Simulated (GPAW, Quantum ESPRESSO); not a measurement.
The Ti L₃ edge of atom 1 in TiS2 (P-3m1), with 6 S at 2.43 Å (octahedral, site symmetry -3m), was computed in 2 ways: excited-electron core hole (neutral cell) and no core hole. Program and functional: Quantum ESPRESSO XSpectra, LDA, Lorentzian half width 0.3 eV up to 4 eV, rising linearly to 2.5 eV at 25 eV; cells of 3 and 12 atoms (the run without a hole in the smaller).

Each run is counted from its own lowest empty level or Fermi level and scaled to a mean of 1 over its first 20 eV.

| E (eV) | run 1 | run 2 |
| --- | --- | --- |
| -2.0 | 0.11 | 0.19 |
| -1.4 | 0.17 | 0.32 |
| -0.8 | 0.29 | 0.67 |
| -0.2 | 0.73 | 2.59 |
| 0.4 | 2.29 | 6.38 |
| 1.0 | 3.33 | 4.23 |
| 1.6 | 5.68 | 2.82 |
| 2.2 | 2.32 | 3.74 |
| 2.8 | 2.67 | 3.44 |
| 3.4 | 3.78 | 1.15 |
| 4.0 | 2.24 | 0.56 |
| 4.6 | 0.72 | 0.30 |
| 5.2 | 0.40 | 0.23 |
| 5.8 | 0.32 | 0.23 |
| 6.4 | 0.34 | 0.27 |
| 7.0 | 0.40 | 0.35 |
| 7.6 | 0.47 | 0.43 |
| 8.2 | 0.53 | 0.51 |
| 8.8 | 0.59 | 0.56 |
| 9.4 | 0.63 | 0.60 |
| 10.0 | 0.61 | 0.56 |
| 10.6 | 0.56 | 0.52 |
| 11.2 | 0.53 | 0.50 |
| 11.8 | 0.51 | 0.48 |
| 12.4 | 0.46 | 0.44 |
| 13.0 | 0.41 | 0.40 |
| 13.6 | 0.37 | 0.37 |
| 14.2 | 0.34 | 0.35 |
| 14.8 | 0.32 | 0.34 |
| 15.4 | 0.31 | 0.34 |
| 16.0 | 0.30 | 0.34 |
| 16.6 | 0.29 | 0.34 |
| 17.2 | 0.29 | 0.34 |
| 17.8 | 0.28 | 0.34 |
| 18.4 | 0.28 | 0.35 |
| 19.0 | 0.28 | 0.36 |
| 19.6 | 0.28 | 0.37 |
| 20.2 | 0.28 | 0.38 |
| 20.8 | 0.28 | 0.39 |
| 21.4 | 0.28 | 0.40 |
| 22.0 | 0.28 | 0.41 |
| 22.6 | 0.28 | 0.41 |
| 23.2 | 0.27 | 0.41 |
| 23.8 | 0.26 | 0.42 |
| 24.4 | 0.26 | 0.42 |
| 25.0 | 0.25 | 0.42 |
| 25.6 | 0.25 | 0.43 |
| 26.2 | 0.25 | 0.44 |
| 26.8 | 0.24 | 0.44 |
| 27.4 | 0.24 | 0.45 |
| 28.0 | 0.23 | 0.45 |
| 28.6 | 0.23 | 0.45 |
| 29.2 | 0.22 | 0.45 |
| 29.8 | 0.22 | 0.45 |
| 30.4 | 0.21 | 0.45 |
| 31.0 | 0.20 | 0.46 |
| 31.6 | 0.20 | 0.46 |

The database entry behind the starting cell is an old determination (1949), so it need not match the best structure at ambient conditions.

Which run is which?

Run 1: no core hole (area from −2 to 6 eV 14.9, main maxima 1.6 eV (5.69), 3.3 eV (3.84) and 9.5 eV (0.63)). Run 2: excited-electron core hole (neutral cell) (area from −2 to 6 eV 16.0, main maxima 0.3 eV (6.51), 2.5 eV (4.49) and 9.4 eV (0.60)). With each curve scaled to its own mean, the area from −2 to 6 eV with the hole is 16.0 against 14.9, and the centre of weight from −1 to 20 eV moves by -0.5 eV (first and strongest maxima below 20 eV: 1.6 eV (5.69), 3.3 eV (3.84) and 9.5 eV (0.63) without the hole, 0.3 eV (6.51), 2.5 eV (4.49) and 9.4 eV (0.60) with it); the shape changes all the same, by 69 % r.m.s.

Measured cost of this study's runs, whether or not they are used above (LDA, TiS2, cutoff 40 Ry), on shared hosts:

| program | run | atoms | k-mesh | core hole | hardware | wall time |
| --- | --- | --- | --- | --- | --- | --- |
| Quantum ESPRESSO's pw.x | SCF | 3 | 9×9×5 | – | 4 MPI ranks of Arm Neoverse V1 | 5.7 s |
| Quantum ESPRESSO's xspectra.x | a stored spectrum broadened anew | 3 | 10×10×5 | – | 1 thread of Arm Neoverse V1 | 34 s |
| Quantum ESPRESSO's pw.x | SCF | 12 | 5×5×5 | XCH | 4 MPI ranks of Arm Neoverse V1 | 2.6 min |
| Quantum ESPRESSO's xspectra.x | a stored spectrum broadened anew | 12 | 6×6×6 | XCH | 1 thread of Arm Neoverse V1 | 26 s |

Each time is that of one step. Some steps read the files of earlier runs, which need not all be listed here.

[Hosts, paths, dates, database ids (printed as entryN), source tags and the programs' standing remarks are cut or masked in the printed files.]

[Lists of maxima count a maximum above −3 eV only where it reaches 4 % of the highest in the window and stands out from its surroundings by 2 % of it (1.5 % where it reaches 55 %); shoulders and weaker maxima are passed over, and of the rest the first, up to two pre-edge ones and the few strongest are named.]

[This study's Quantum ESPRESSO runs used version 7.5.]
